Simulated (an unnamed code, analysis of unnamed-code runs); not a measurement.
Records of electronic-structure calculations.

### Al2O3 (R-3c):Y_Al (0), core-level shifts

The cell holds 80 atoms: 31 Al, 1 Y and 48 O. Its edges and angles: a = 10.361 Å, b = 10.361 Å, c = 10.361 Å, α = 55.3°, β = 55.3°, γ = 55.3°. It derives from Al2O3 (space group R-3c). Nearest the centre at fractional (0.426, 0.426, 0.426): Y2 at 0.29 Å, O18 at 2.09 Å, O25 at 2.09 Å, O47 at 2.09 Å, O20 at 2.17 Å, O49 at 2.17 Å, O26 at 2.18 Å, Al1 at 2.65 Å.

* method: plane-wave PAW DFT, PBE; core-level binding energies by total-energy differences with a full core hole, atom by atom; PAW set soft_1
* program: unnamed code
* settings: cutoff 420 eV, 1×1×1 k-mesh, smearing width 0.01 eV, host energy dense -556.966 eV/atom, host miss at planned k 0.00564008 eV/atom, planned k 1x1x1 Gamma-centred, labelled O_a: 38, Al_b: 71, Y_c: 1, O_d: 17, O_e: 19, Al_f: 0, Al_g: 52, PAW set soft 1, cell from the host's, relaxed in a run of its own
* cost: 1 run, 2 min in all on 4 threads of Arm Neoverse V1, shared host (the runs of this entry)
* notes: One k-point samples the zone, so gaps and level spacings can miss the band edges. Limits: sampling at the zone centre alone can move energies of charged and open-shell states by tenths of an eV or more in cells of this size; PBE makes the gap too small and tends to spread out bound carriers.
* shift of O 1s on O18, 2.1 Å from the centre: -0.36 eV
* shift of O 1s on O20, 2.2 Å from the centre: -0.30 eV
* shift of Al 2p on Al1, 2.6 Å from the centre: -0.14 eV
* shift of Al 2p on Al53, 2.9 Å from the centre: -0.01 eV

The largest shift is -0.36 eV, on O18: a lower binding energy, as for an atom that has gained charge or whose hole is screened by the defect's electrons. Total-energy differences hold the final-state screening. The far atom is only some ångströms off, so it stands for the bulk roughly; holes see their images.

[Hosts, paths, dates, database ids (printed as entryN), source tags and the programs' standing remarks are cut or masked in the printed files.]
